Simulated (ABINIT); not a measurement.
Two runs on SnSe2 (P-3m1).

```cif
data_structure
_symmetry_space_group_name_H-M 'P 1'
_symmetry_Int_Tables_number 1
_cell_length_a 3.8110
_cell_length_b 3.8110
_cell_length_c 6.1360
_cell_angle_alpha 90.000
_cell_angle_beta 90.000
_cell_angle_gamma 120.000
_cell_volume 77.18
loop_
_atom_site_label
_atom_site_type_symbol
_atom_site_fract_x
_atom_site_fract_y
_atom_site_fract_z
_atom_site_occupancy
Sn1 Sn 0.00000 0.00000 0.00000 1
Se2 Se 0.33333 0.66667 0.24900 1
Se3 Se 0.66667 0.33333 0.75100 1
```

The cell and positions come from the Crystallography Open Database and are kept as given unless a step says otherwise.

The first (ABINIT, G0W0 on PBE, norm-conserving files, 3×3×2 mesh, 225 bands, screening to 163.3 eV, Godby-Needs plasmon pole) moved the gap on the mesh from 1.06 eV to 1.88 eV.

Q: What gap does the second give (ABINIT, evGW on PBE, norm-conserving files, 3×3×2 mesh, 225 bands, screening to 163.3 eV, Godby-Needs plasmon pole, carried to self-consistency)?

2.11 eV, that is +0.23 eV from the first. Updating W too weakens the screening and widens the gap further.

A denser mesh or path gives a starting gap of 0.70 eV: the GW mesh misses a band edge, so its gaps are not the fundamental one.

The 3×3×2 mesh is coarse for this cell, which bears on the long-range parts of exchange and screening.

Measured cost of this study's runs, whether or not they are used above (ABINIT, PBE, SnSe2, 3 atoms, cutoff 39 Ha), all on 8 MPI ranks of Arm Neoverse V2, shared host:

| run | k-mesh | bands | screening cutoff | frequencies | runs | wall time |
| --- | --- | --- | --- | --- | --- | --- |
| SCF | 6×6×4 | – | – | – | 1 | 24 s |
| states at fixed density | 3×3×2 | 233 | – | – | 1 | 2 min |
| screening | 3×3×2 | 225 | 6 Ha | plasmon pole | 1 | 32 s |
| G0W0 self-energy | 3×3×2 | 225 | 6 Ha | plasmon pole | 1 | 7.4 s |
| screening, one cycle | 3×3×2 | 225 | 6 Ha | plasmon pole | 4 | 13 to 22 s each |
| evGW self-energy, one cycle | 3×3×2 | 225 | 6 Ha | plasmon pole | 2 | 86 s each |

Each time is that of one step. Some steps read the files of earlier runs, which need not all be listed here.

[Paths, hosts, dates, memory and timing lines, banners, echoed tables and standing remarks are left out of the program output.]

[Logs are printed without paths, hosts, clocks, repeated set-up lines and the standing remarks that a program may print on its own settings, such as how far it seeks lower states.]

[Runs of the session that timed out or met a known fault of the program may be left out.]

[Hosts, paths, dates, database ids (printed as entryN), source tags and the programs' standing remarks are cut or masked in the printed files.]

[G0W0 gaps are taken among the corrected bands and points alone; a level outside them can change the order at an edge.]

[Where the unnamed code stands beside ABINIT at settings called matched, ABINIT's density can come from a denser mesh and the files from another edition; pairs whose starting gaps differed by over 0.03 eV were left out, so agreement reads better than it is.]
